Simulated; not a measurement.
# The substitutional impurity Sn_Ga in GaP (F-43m) at charge −1, part 2 of 2

How does the lattice of GaP (F-43m) respond to Sn_Ga at charge −1, and which states lie at the filling edge? The model is a cell of 54 host atoms with 1 Ga taken out and 1 Sn put in.

Plane-wave PAW DFT, r2SCAN and HSE06; relaxation and single points of a defect supercell at fixed charge in a uniform background.

So far: Starting point; Relaxation, r2SCAN; Single point on the relaxed structure.

**3. Single point on the relaxed structure (continued)**

Level of this step: plane-wave PAW DFT, r2SCAN; single point of a supercell at fixed charge in a uniform background; PAW set soft_1.

States next to the filling edge at the first k-point, on the run's own zero (eigenstates.tsv). The participation number counts the atoms that a state is spread over, of 54; bands count from 0.

```csv
spin,band,energy (eV),occupation,participation,largest share on,share
both,238,6.100,2.00,47.2,P14,0.03
both,239,6.269,2.00,45.5,P32,0.03
both,240,6.271,2.00,45.5,P2,0.03
both,241,6.843,2.00,42.9,P32,0.03
both,242,6.845,2.00,42.9,P2,0.03
both,243,8.769,2.00,15.4,Sn47,0.16
both,244,9.065,0.00,49.5,Ga21,0.03
both,245,9.101,0.00,53.1,Sn47,0.03
both,246,9.101,0.00,53.2,Sn47,0.03
both,247,9.232,0.00,45.6,Sn47,0.06
both,248,9.408,0.00,46.1,P28,0.04
```

Under r2SCAN at the first k-point of a 2×2×2 shifted mesh, the highest filled state is spread over 15 of 54 atoms, and the lowest empty one, 0.30 eV above it, is spread over 49 of 54 atoms.

**4. Single point on the relaxed structure, HSE06**

Exact exchange opens the gap and lessens the self-interaction that spreads bound carriers; this run is a single point, since a relaxation would cost many times more. This run also reports how far each state near the gap is spread.

qm1.hybm/input.yaml reads:

```yaml
crystal:
  checkpoint: "../qm1.relax.run"
  host: checkpoint
total_charge: -1
basis:
  ecutwfc: 420
  xc_grid: 2
hamiltonian:
  xc: hse06
  pseudopotentials: { kind: paw, paw: { folder: soft_1 } }
kpoints:
  mp_grid: { grid: [2, 2, 2], shift: [0.5, 0.5, 0.5] }
scf:
  occupations: { method: fixed }
  max_iter: 100
output:
  forces: true
  charged_corrections:
    epsilon: 10.68
    static_epsilon: 12.72
    defect_position: [0.666667, 0.333333, 0.666667]
  eigenvalues: true
  eigenstates: { localisation: true }
checkpoint:
  write: "../qm1.hybm.run"
  compress: false
  write_wavefunctions: false
  write_every: 100000
```

Launch:

```sh
$ dft run input.yaml --threads 32 --pin off --max-ram 84787MiB --backend cuda --events-out ev --progress --plain --runs-dir out --max-vram 78GiB
```

Numbers of over 12 decimals in the logs are rounded to 6 here.

Log:

```text
[...]
davidson cushion auto → on  (no smearing: the cushion is to keep the highest requested band from converging to the state above it; pin scf.eigensolver.cushion to override)
[...]
Crystal: 54 atoms, lattice volume = 1093.658 Å³
Basis set: ecut = 420 eV, 21331 PW (Γ), exchange–correlation on 160×160×160 points (8 copies of the dense FFT grid, shifted against one another)
Bands: 298, of which v1, the nominal top of the filled ones, is band 244 counted from 1 (243 counted from 0)
Symmetry: 1 space group operations
[...]
k-points: 4 of 8 (time reversal used)
[...]
SCF iter   1: F=—  HF=-124800.602995 eV  |Δ(HF+E_count)|=         —  Δρ=4.13e-2  dr2=1.92e1  Hψ=3732
[...]
SCF iter   2: F=—  HF=-124799.184812 eV  |Δ(HF+E_count)|=    1.42e0  Δρ=2.40e-2  dr2=8.41e0  Hψ=3653
[...]
SCF 3 converged in 8 iterations: F = -124830.091386 eV  dr2 = 6.58e-9
[...]
hybrid outer 2: dexx = +2.802e-5 eV, tail = 6.21e-7 eV, Δε = 2.50e-3 eV (about 7.21e-5 eV left of the loop's levels), ΔF = 6.01e-3 eV/Å (tail 8.68e-4)
hybrid SCF converged: 2 outer / 16 inner (+14 warm-up), last move |dexx| = 2.80e-5 eV, tail = 6.21e-7 eV
Stability not checked: this state was not tested for a lower state beside it, because the functional holds exact exchange (a hybrid, or Hartree-Fock), whose exchange loop this test does not read (fock_operator; see scf.lower_state_search)
Free energy (F): -124830.091380 eV
[...]
Internal energy: -124830.091380 eV  (E = F + TS)
E sigma→0 (E₀):  -124830.091380 eV
Fermi energy:    9.005411 eV
[...]
--- Forces (eV/Å), atoms counted from 1 ---
  atom   1  Ga    -0.00814026    -0.00829090    -0.00602775
  atom   2  P      0.00787954    -0.00594951     0.01136267
  [... 4 atoms left out ...]
  [... 48 more lines of this table ...]
  max |Σ_I F_I| component: 2.15e-4 eV/Å
[...]
E_corr1          = +0.188986  (monopole, q²α_M/2εL)
[...]
--- Band table (eV) ---
[...]
```

Elapsed: 27 s, on 1 × NVIDIA GB200 with 32 threads of Arm Neoverse V2, shared host; peak memory 4.1 GiB.

The column dr2 measures how far the density is from self-consistency, as an energy; F and HF (Harris–Foulkes) agree once it is small.

Under HSE06 at a 2×2×2 shifted mesh the largest force component on this structure is 0.08 eV/Å.

Under HSE06 at the first k-point of a 2×2×2 shifted mesh, the highest filled state is spread over 15 of 54 atoms, and the lowest empty one, 0.40 eV above it, is spread over 50 of 54 atoms.

From the caveats of place-levels on the HSE06 run of this state at a 2×2×2 shifted mesh, each cut to its opening words:

- charge −1: how wide its charge is, is not read beside other atoms or cores, and a band state would take no correction
- charge −1: a band-filling correction moves a carrier to the host's band edge, which changes its energy by -0.040 eV

**5. Results**

```json
{
  "charge": "−1",
  "total moment": "none, the run has no spin polarisation",
  "energy gained in the first finished relaxation of this state as set up": "1.58 eV, from the randomly displaced start",
  "largest displacement from the ideal sites (r2SCAN)": "0.21 Å",
  "neighbours of Sn47 (r2SCAN)": "P 2.52, P 2.52, P 2.52, P 2.55, Ga 3.78, Ga 3.78, Ga 3.78 Å",
  "move of Sn47 off its site": "0.14 Å",
  "highest filled state at the first k-point (r2SCAN, 2×2×2 shifted mesh)": "spread over 15 of 54 atoms",
  "lowest empty state at the first k-point (r2SCAN, 2×2×2 shifted mesh)": "0.30 eV above it, spread over 49 of 54 atoms",
  "highest filled state at the first k-point (HSE06, 2×2×2 shifted mesh)": "spread over 15 of 54 atoms",
  "lowest empty state at the first k-point (HSE06, 2×2×2 shifted mesh)": "0.40 eV above it, spread over 50 of 54 atoms"
}
```

**Reading.** At charge −1 the cell relaxes by 1.58 eV from its start (a figure that depends in part on that start) in its first finished relaxation; after the last one (r2SCAN) atoms stand up to 0.21 Å from the ideal sites; at the first k-point (r2SCAN, 2×2×2 shifted mesh) the highest filled state is spread over 15 of 54 atoms and the lowest empty one lies 0.30 eV above it. place-levels (HSE06) holds charge −1 at 0 μB, and puts (0/−1) at 2.38 eV (with band filling) above the valence top, with a gap of 2.29 eV. The energy fell by 1.584 eV from the randomly displaced start; against the sites as typed, P40 ends farthest off, by 0.21 Å, once the mean shift is taken out. Under r2SCAN at a 2×2×2 shifted mesh, the place-levels run that reads this state adds a band-filling term of -0.13 eV, which it does where it finds carriers beyond a band edge of the host. Under HSE06 at a 2×2×2 shifted mesh, the place-levels run that reads this state adds a band-filling term of -0.04 eV, which it does where it finds carriers beyond a band edge of the host. Filled and empty levels lie under 1 eV apart, and no spin-polarised run was made, so a triplet could lie lower. What this leaves open (r2SCAN results): r2SCAN makes the gap too small and tends to spread out bound carriers; spin–orbit coupling, which can matter with heavy atoms, is left out.

[Logs are printed without paths, hosts, clocks, repeated set-up lines and the standing remarks that a program may print on its own settings, such as how far it seeks lower states.]

[Hosts, paths, dates, database ids (printed as entryN), source tags and the programs' standing remarks are cut or masked in the printed files.]

[A defect's name tells the site on which it was built; relaxed atoms can leave that site.]

[For some hosts the program warned that the k-mesh of the response run may be too coarse for force constants and the static dielectric constant; such warnings are not shown here.]
